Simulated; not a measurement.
# Angle-resolved view of the (100) face of fcc Ag (6-atom slab), part 3 of 4

Wanted: the bands by layer, the work function or ionisation potential, and valence spectra of the (100) face of fcc Ag (6-atom slab).

What experiments report for this system:
- Work function, bare Ag(001) substrate: 4.36 eV (photoemission secondary electron cut-off; sputtered and annealed single crystal in UHV). “Tunable Energy Level Alignment in the Multilayers of Carboxylic Acids on Silver”, 2022, arxiv:2204.02141.
- Work function, clean Ag(100) surface: 4.38 eV (secondary electron cutoff, synchrotron photoelectron spectroscopy; single crystal cleaned by Ar+ sputtering and annealing in UHV). “Robust Dipolar Layers between Organic Semiconductors and Silver for Energy-Level Alignment”, 2024, pmc:11009919.
- Work function, clean Ag(100) surface: 4.38 eV (synchrotron photoelectron spectroscopy, secondary electron cut-off; sputtered and annealed single crystal in UHV). “Robust Dipolar Layers between Organic Semiconductors and Silver for Energy-Level Alignment”, 2023, arxiv:2312.08233.

DFT, PBE, plane-wave PAW, default files, scalar-relativistic (the session's first sound run).

So far, work function, upper face (eV): step 3 (relaxation) 4.27.

### Step 4. Layer-resolved bands, DOS and potential (continued)

Shapes are the site's partial DOS without matrix elements, which overweights lines from ligand s bands. Emission peaks, by row:

```tsv
line	energy (eV)	height (%)
Ag L-beta2	-4.1	100
```

Recipe: projected DOS times atomic cross section and asymmetry factor (linear light, 10° from the polarisation), occupied states only, Fermi edge at 300 K, a Lorentzian width of 0.05 eV growing by 0.03 eV per eV of binding energy, and a resolution of 0.45 eV. Each atom is damped by exp[−depth/(λ cos θ)], θ = 60° from the normal, λ from the universal curve. Curves are cut 10 eV under the photon energy, above any shell that the free atom's threshold puts out of reach, or at the lower edge of the window: 9.2 eV at 21.2 eV, 9.2 eV at 40.8 eV, 9.2 eV at 600 eV, 9.2 eV at 1486.7 eV and 9.2 eV at 5950 eV. A star in tables and legends marks shells that hold the states left over by the projection (1.0 % of the filled ones), a stand-in for orbitals that the files don't project on. Matrix elements of the solid and inelastic losses aren't modelled, nor non-dipole terms, which matter above 3 keV.

Share of each shell in the spectrum's area (%), by photon energy:

```tsv
shell	21.2 eV	40.8 eV	600 eV	1486.7 eV	5950 eV
Ag 5s	0.2	0.1	0.9	1.7	11.2
Ag 4d	99.6	99.9	99.0	98.2	88.6
```

Cross sections used, in Mb an electron:

```tsv
shell	21.2 eV	40.8 eV	600 eV	1486.7 eV	5950 eV
Ag 5s	0.011	0.022	0.0013	2.7e-4	1.9e-5
Ag 4d	1.9	3.6	0.018	0.0021	2.5e-5
```

Regions along c: top from 13.7 to 20.8 Å, middle from 9.5 to 13.7 Å.

States with weight above 0.08 nearest the zero at (½,0) of the zone, within the window kept, -7.4 to 1.4 eV (levels that the program groups as degenerate share a row):

```tsv
E (eV)	weight, total	weight, top	weight, middle
-5.13	2.00	0.69	0.61
-4.34	2.00	0.62	0.76
-3.62	2.00	0.91	0.19
-3.56	2.00	0.51	0.99
-3.27	2.00	0.94	0.11
-3.06	2.00	0.56	0.89
-3.03	2.00	0.55	0.89
-2.71	2.00	1.00	0.01
-2.71	2.00	0.00	2.00
-2.47	2.00	1.00	0.00
```

States with weight above 0.08 nearest the zero at Γ of the zone, within the window kept, -7.4 to 1.4 eV (levels that the program groups as degenerate share a row):

```tsv
E (eV)	weight, total	weight, top	weight, middle
-3.33	1.00	0.35	0.29
-3.12	1.00	0.17	0.66
-3.08	1.00	0.35	0.29
-3.07	2.00	0.94	0.12
-2.98	1.00	0.49	0.02
-2.95	1.00	0.41	0.19
-2.84	2.00	0.56	0.88
-1.42	1.00	0.35	0.29
0.33	1.00	0.44	0.12
1.26	1.00	0.38	0.24
```

States with weight above 0.08 nearest the zero at (0,½) of the zone, within the window kept, -7.4 to 1.4 eV (levels that the program groups as degenerate share a row):

```tsv
E (eV)	weight, total	weight, top	weight, middle
-4.22	2.00	0.61	0.78
-4.02	2.00	0.75	0.49
-3.55	2.00	0.88	0.23
-3.46	2.00	0.53	0.94
-3.19	2.00	0.93	0.14
-3.05	2.00	0.60	0.80
-3.03	2.00	0.59	0.82
-0.46	2.00	0.29	1.43
-0.36	2.00	0.78	0.44
0.20	2.00	0.94	0.12
```

States with weight above 0.08 nearest the zero at (½,½) of the zone, within the window kept, -7.4 to 1.4 eV (levels that the program groups as degenerate share a row):

```tsv
E (eV)	weight, total	weight, top	weight, middle
-4.22	2.00	0.61	0.78
-4.02	2.00	0.75	0.49
-3.55	2.00	0.88	0.23
-3.46	2.00	0.53	0.94
-3.19	2.00	0.93	0.14
-3.05	2.00	0.60	0.80
-3.03	2.00	0.59	0.82
-0.46	2.00	0.29	1.43
-0.36	2.00	0.78	0.44
0.20	2.00	0.94	0.12
```

The largest force component on a free atom is 0.019 eV/Å, so the atoms are at rest for these settings too. At the Fermi level the DOS is 1.80 states/eV a cell.

### Step 5. With spin–orbit coupling

This step: DFT, PBE, plane-wave PAW, default files, with spin-orbit coupling.

Spin–orbit coupling splits and shifts levels of heavy atoms, so the bands are solved again with spinors.

input.yaml

```yaml
crystal:
  lattice:
    - [2.8888847545, 0.0, 0.0]
    - [-2.8888847545, 2.8888847545, 0.0]
    - [0.0, 0.0, 23.21375]
  atoms:
    - { symbol: Ag, position: [1.0, 1.0, 0.724947845] }
    - { symbol: Ag, position: [1.0, 0.5, 0.6352966897] }
    - { symbol: Ag, position: [1.0, 1.0, 0.543998708] }
    - { symbol: Ag, position: [1.0, 0.5, 0.456001292] }
    - { symbol: Ag, position: [1.0, 1.0, 0.3647033103] }
    - { symbol: Ag, position: [1.0, 0.5, 0.275052155] }
kpoints:
  mp_grid: { grid: [18, 18, 1] }
  band_path:
    path:
      - [[0.5, 0.0, 0.0], [0.0, 0.0, 0.0], [0.0, 0.5, 0.0]]
      - [[0.5, 0.5, 0.0], [0.0, 0.0, 0.0], [0.5, -0.5, 0.0]]
    npoints: 15
scf:
  occupations: { method: fermi_dirac, width: 0.05 }
  n_extra_bands: 16
hamiltonian:
  xc: pbe
  pseudopotentials: { kind: paw_fr }
output:
  forces: true
  write_potential: true
  volumetric_format: []
  fatbands: true
magnetization:
  noncollinear: true
  spin_orbit: true
```

Started as:

```sh
dft run input.yaml --threads 4 --pin off --max-ram 14336MiB --backend cpu --events-out ev --progress --plain --runs-dir out
```

Numbers of over 12 decimals in the logs are rounded to 6 here.

What it wrote:

```text
[...]
non-collinear run that drives no moment, with spin-orbit: no starting moment large enough to seed its density (crystal.atoms[].spin), no starting occupations that ask for one, no magnetisation constraint and no magnetic field, so the semilocal B_xc is pinned to zero
Crystal: 6 atoms, lattice volume = 193.734 Å³
Basis set: ecut = 420 eV, 3769 PW (Γ), exchange–correlation on 40×60×320 points (8 copies of the dense FFT grid, shifted against one another)
Bands: 130, of which v1, the nominal top of the filled ones, is band 114 counted from 1 (113 counted from 0)
Symmetry: 16 space group operations + 16 with time reversal
[...]
k-points: 55 of 324
Projection manifold: j_resolved (fully-relativistic pseudo-atomic orbitals)
[...]
SCF iter   1: F=—  HF=-45557.833889 eV  |F-HF|=—  |Δ(HF+E_count)|=         —  Δρ=4.63e-2  dr2=4.80e0  dr2_m=0.00e0 (ungated)  ethr=3.10e-3  |M|=0.00e0 ∫|m|=0.00e0 μB  |m|>n=0.0e0 m-floor=0.0e0 τ_xc=0.0e0  β_m=1.00  ⟨swp⟩=10.9  Hψ=19427  notcnv=0  defer=158
[...]
spin=Noncollinear: LDOS preconditioning applied to the charge; magnetization (m_x, m_y, m_z) channels mix plain (no charge-response kernel on spin).
SCF iter   2: F=—  HF=-45558.568447 eV  |F-HF|=—  |Δ(HF+E_count)|=   7.35e-1  Δρ=6.55e-2  dr2=6.73e0  dr2_m=0.00e0 (ungated)  ethr=3.10e-3  |M|=0.00e0 ∫|m|=0.00e0 μB  |m|>n=0.0e0 m-floor=0.0e0 τ_xc=0.0e0  β_m=0.60  ⟨swp⟩=2.5  Hψ=7860  notcnv=0  defer=414
[...]
SCF iter   9: F=-45556.553678 eV  HF=-45556.553678 eV  |F-HF|=6.83e-9  |Δ(HF+E_count)|=   2.25e-8  Δρ=2.12e-6  dr2=2.02e-8  dr2_m=0.00e0 (ungated)  ethr=8.77e-11  |M|=0.00e0 ∫|m|=0.00e0 μB  |m|>n=0.0e0 m-floor=0.0e0 τ_xc=0.0e0  ⟨swp⟩=17.7  Hψ=28226  notcnv=0
SCF 1 converged in 9 iterations: F = -45556.553678 eV  dr2 = 2.02e-8
[...]
SCF converged after 9 iterations
Magnetization: |M| = 0.0000 μB,  M = (+0.0000, +0.0000, +0.0000) μB
Absolute magnetization: 0.0000 μB (∫|m|)
  site 0: m = (+0.0000, +0.0000, +0.0000) μB, |m| = 0.0000 μB  (R = 1.19 Å)
  site 1: m = (+0.0000, +0.0000, +0.0000) μB, |m| = 0.0000 μB  (R = 1.19 Å)
  site 2: m = (+0.0000, +0.0000, +0.0000) μB, |m| = 0.0000 μB  (R = 1.19 Å)
  site 3: m = (+0.0000, +0.0000, +0.0000) μB, |m| = 0.0000 μB  (R = 1.19 Å)
  site 4: m = (+0.0000, +0.0000, +0.0000) μB, |m| = 0.0000 μB  (R = 1.19 Å)
  site 5: m = (+0.0000, +0.0000, +0.0000) μB, |m| = 0.0000 μB  (R = 1.19 Å)
Free energy (F): -45556.553678 eV
[...]
Internal energy: -45556.538295 eV  (E = F + TS)
E sigma→0 (E₀):  -45556.545986 eV
Entropy (-TS):   -0.015383 eV (-2.564 meV/atom)
Fermi energy:    7.178780 eV
[...]
--- Forces (eV/Å), atoms counted from 1 ---
  atom   1  Ag     0.00000000     0.00000000    -0.01221941
  atom   2  Ag     0.00000000     0.00000000     0.02060437
  atom   3  Ag    -0.00000000    -0.00000000     0.22576575
  atom   4  Ag    -0.00000000    -0.00000000    -0.22576575
  atom   5  Ag     0.00000000     0.00000000    -0.02060437
  atom   6  Ag     0.00000000     0.00000000     0.01221941
  max |Σ_I F_I| component: 3.47e-18 eV/Å
--- Band table (eV; the first three rows and the last of 55) ---
  k-point 0: bands = [... 110 lower, 4.2260, 4.2260, 4.3932, 4.3932, 4.5626, 4.5626, 5.7676, 5.7676, ... 12 higher]
  k-point 1: bands = [... 110 lower, 4.2791, 4.2791, 4.4474, 4.4474, 4.5149, 4.5149, 5.8975, 5.8975, ... 12 higher]
  k-point 2: bands = [... 110 lower, 4.3051, 4.3051, 4.4422, 4.4422, 4.6957, 4.6957, 6.2167, 6.2167, ... 12 higher]
  k-point 54: bands = [... 110 lower, 9.3240, 9.3240, 10.4679, 10.4679, 10.4679, 10.4679, 11.9139, 11.9139, ... 12 higher]
```

The job ended after 4.6 min (4 threads of Arm Neoverse V1, shared host; peak memory 2.5 GiB; 18 min of CPU time).

Numbers from this step:

- free energy: -45556.5537 eV
- energy at zero smearing: -45556.5460 eV
- smearing term TS: 0.01538 eV
- Fermi energy: 7.179 eV
- work function, upper face: 4.278 eV
- work function, lower face: 4.278 eV

Electronic bands along the path, in eV, zero at the Fermi level; # counts the bands kept:

```tsv
point	#33	#34	#37	#38	#39	#40	#41	#42
(½,0)	2.15	2.15	3.29	3.29	3.29	3.29	4.74	4.74
0.47 of the way	-2.86	-2.86	-1.10	-1.10	0.28	0.28	1.89	1.89
Γ	-2.97	-2.97	-2.79	-2.79	-2.62	-2.62	-1.41	-1.41
0.47 of the way	-2.91	-2.91	-2.85	-2.85	-1.65	-1.65	0.05	0.05
(0,½)	-0.45	-0.45	-0.36	-0.36	-0.36	-0.36	0.19	0.19
jump to (½,½)	-0.45	-0.45	-0.36	-0.36	-0.36	-0.36	0.19	0.19
0.47 of the way	-0.02	-0.02	1.41	1.41	1.70	1.70	2.14	2.14
Γ	-2.97	-2.97	-2.79	-2.79	-2.62	-2.62	-1.41	-1.41
0.47 of the way	-2.91	-2.91	-2.85	-2.85	-1.65	-1.65	0.05	0.05
(½,−½)	-0.45	-0.45	-0.36	-0.36	-0.36	-0.36	0.19	0.19
```

The two runs compared:

```tsv
quantity	this run	base run	difference
work function, upper face (eV)	4.2781	4.2744	0.00370
work function, lower face (eV)	4.2781	4.2744	0.00370
```

Of the bands kept, 10 cross the Fermi level on this path (spinor bands, one electron each).

### Step 6. Maps in the surface zone

This step: DFT, PBE, plane-wave PAW, default files, scalar-relativistic.

Analysers record intensity over the zone at fixed energy, so the same weights are taken on a square grid of wave vectors.

input.yaml

```yaml
crystal:
  lattice:
    - [2.8888847545, 0.0, 0.0]
    - [-2.8888847545, 2.8888847545, 0.0]
    - [0.0, 0.0, 23.21375]
  atoms:
    - { symbol: Ag, position: [1.0, 1.0, 0.724947845] }
    - { symbol: Ag, position: [1.0, 0.5, 0.6352966897] }
    - { symbol: Ag, position: [1.0, 1.0, 0.543998708] }
    - { symbol: Ag, position: [1.0, 0.5, 0.456001292] }
    - { symbol: Ag, position: [1.0, 1.0, 0.3647033103] }
    - { symbol: Ag, position: [1.0, 0.5, 0.275052155] }
kpoints:
  mp_grid: { grid: [18, 18, 1] }
scf:
  occupations: { method: fermi_dirac, width: 0.05 }
  n_extra_bands: 8
hamiltonian:
  xc: pbe
  pseudopotentials: { kind: paw }
output:
  forces: true
  write_potential: true
  volumetric_format: []
  eigenstates:
    kpoints:
      - [0.123199, 0.0, 0.0]
      - [0.2108791, -0.0876801, 0.0]
      - [0.2985592, -0.1753602, 0.0]
      - [0.3862393, -0.2630403, 0.0]
      - [0.4739194, -0.3507204, 0.0]
      - [-0.4384005, -0.4384005, 0.0]
      # [... 58 more points ...]
      - [0.0, -0.0876801, 0.0]
      - [0.0, 0.0, 0.0]
    e_range: [-3.0, 1.5]
    unfold:
      supercell_matrix: [[1, 0, 0], [0, 1, 0], [0, 0, 1]]
      layers:
        axis: 3
        edges: [0.102741, 0.410353, 0.410453, 0.589547, 0.589647, 0.897259]
```

What it wrote:

```text
[...]
Crystal: 6 atoms, lattice volume = 193.734 Å³
Basis set: ecut = 420 eV, 3769 PW (Γ), exchange–correlation on 40×60×320 points (8 copies of the dense FFT grid, shifted against one another)
Bands: 65, of which v1, the nominal top of the filled ones, is band 57 counted from 1 (56 counted from 0)
Symmetry: 16 space group operations
[...]
k-points: 55 of 324
[...]
SCF iter   1: F=—  HF=-45542.448561 eV  |F-HF|=—  |Δ(HF+E_count)|=         —  Δρ=1.34e-3  dr2=5.06e-2  ethr=1.77e-3  ⟨swp⟩=6.6  Hψ=13390  notcnv=0  defer=12
[...]
SCF iter   7: F=-45542.449344 eV  HF=-45542.449344 eV  |F-HF|=2.43e-9  |Δ(HF+E_count)|=   1.07e-8  Δρ=2.20e-6  dr2=6.88e-9  ethr=8.77e-11  ⟨swp⟩=15.7  Hψ=26994  notcnv=0
SCF 1 converged in 7 iterations: F = -45542.449344 eV  dr2 = 6.88e-9
[...]
SCF converged after 7 iterations
Free energy (F): -45542.449344 eV
[...]
Internal energy: -45542.434012 eV  (E = F + TS)
E sigma→0 (E₀):  -45542.441678 eV
Entropy (-TS):   -0.015332 eV (-2.555 meV/atom)
Fermi energy:    7.177911 eV
[...]
--- Forces (eV/Å), atoms counted from 1 ---
  atom   1  Ag     0.00000000     0.00000000    -0.00354839
  atom   2  Ag     0.00000000    -0.00000000     0.01919102
  atom   3  Ag    -0.00000000     0.00000000     0.22638269
  atom   4  Ag    -0.00000000     0.00000000    -0.22638269
  atom   5  Ag     0.00000000    -0.00000000    -0.01919102
  atom   6  Ag     0.00000000     0.00000000     0.00354839
  max |Σ_I F_I| component: 6.94e-18 eV/Å
--- Band table (eV; the first three rows and the last of 55) ---
  k-point 0: bands = [... 53 lower, 4.1118, 4.2010, 4.2262, 4.3420, 4.3420, 5.7624, 7.5096, 8.4417, ... 4 higher]
  k-point 1: bands = [... 53 lower, 4.1705, 4.2037, 4.2343, 4.3470, 4.3500, 5.8921, 7.6173, 8.5800, ... 4 higher]
  k-point 2: bands = [... 53 lower, 4.1082, 4.1287, 4.2315, 4.3436, 4.6577, 6.2117, 7.9173, 8.9635, ... 4 higher]
  k-point 54: bands = [... 53 lower, 4.7103, 9.3439, 9.3439, 10.4889, 10.4889, 11.9442, 11.9442, 13.7021, ... 4 higher]
```

Wall time 19 s (4 threads); peak memory 0.87 GiB.

This step gave:

| Property | Result |
| --- | --- |
| free energy | -45542.4493 eV |
| energy at zero smearing | -45542.4417 eV |
| smearing term TS | 0.01533 eV |
| Fermi energy | 7.178 eV |
| work function, upper face | 4.274 eV |
| work function, lower face | 4.274 eV |

A(k, E = +0.00 eV), top over kx and ky. Zero: Fermi level; centre [0, 0, 0]; axes [1, 0, 0], [0, 1, 0].

Ten even steps from '0' (0.00 eV⁻¹) to '9' (1.65 eV⁻¹):
```
000010504000405010000
004000000717000000400
040000000000000000040
000000000202000000000
100000026959620000001
000000110000011000000
500001000000000100005
000021000000000120000
400060000000000060004
070290000000000092070
010050000000000050010
070290000000000092070
400060000000000060004
000021000000000120000
500001000000000100005
000000110000011000000
100000026959620000001
000000000202000000000
040000000000000000040
004000000717000000400
000010504000405010000
```
Columns: kx (Å⁻¹) from -1.91 to 1.91; rows upwards: ky (Å⁻¹) from -1.91 to 1.91.

A(k, E = -0.50 eV), top over kx and ky. Zero: Fermi level; centre [0, 0, 0]; axes [1, 0, 0], [0, 1, 0].

Ten even steps from '_' (0.01 eV⁻¹) to '@' (2.08 eV⁻¹):
```
==__..__..________..__..________..__..__==
__________..__________________..__________
..__==::__________________________::==__..
____::__________--______--__________::____
..______________--@@::@@--______________..
__..__________..::%%__%%::..__________..__
____________________==____________________
__________..____--______--____..__________
______----::__--____##____--__::----______
..______@@%%__________________%%@@______..
________::__==__##______##__==__::________
..______@@%%__________________%%@@______..
______----::__--____##____--__::----______
__________..____--______--____..__________
____________________==____________________
__..__________..::%%__%%::..__________..__
..______________--@@::@@--______________..
____::__________--______--__________::____
..__==::__________________________::==__..
__________..__________________..__________
==__..__..________..__..________..__..__==
```
Columns: kx (Å⁻¹) from -1.91 to 1.91; rows upwards: ky (Å⁻¹) from -1.91 to 1.91.

Levels are drawn here with a half width of 0.05 eV, so heights of A(k,E) don't compare between steps with other widths.

In the map at +0.00 eV the intensity peaks 1.16 Å⁻¹ from the map's centre (the map runs past the first zone), and 12 % of the points pass 30 % of that peak; the grid step of 0.19 Å⁻¹ is coarse against sharp contours.

(Part 3 of 4 ends here.)

[Logs are printed without paths, hosts, clocks, repeated set-up lines and the standing remarks that a program may print on its own settings, such as how far it seeks lower states.]

[Hosts, paths, dates, database ids (printed as entryN), source tags and the programs' standing remarks are cut or masked in the printed files.]

[Maps of the electrostatic potential energy from the program leave out the sawtooth potential of an applied field or a dipole correction, so their vacuum need not be flat; work functions include it.]
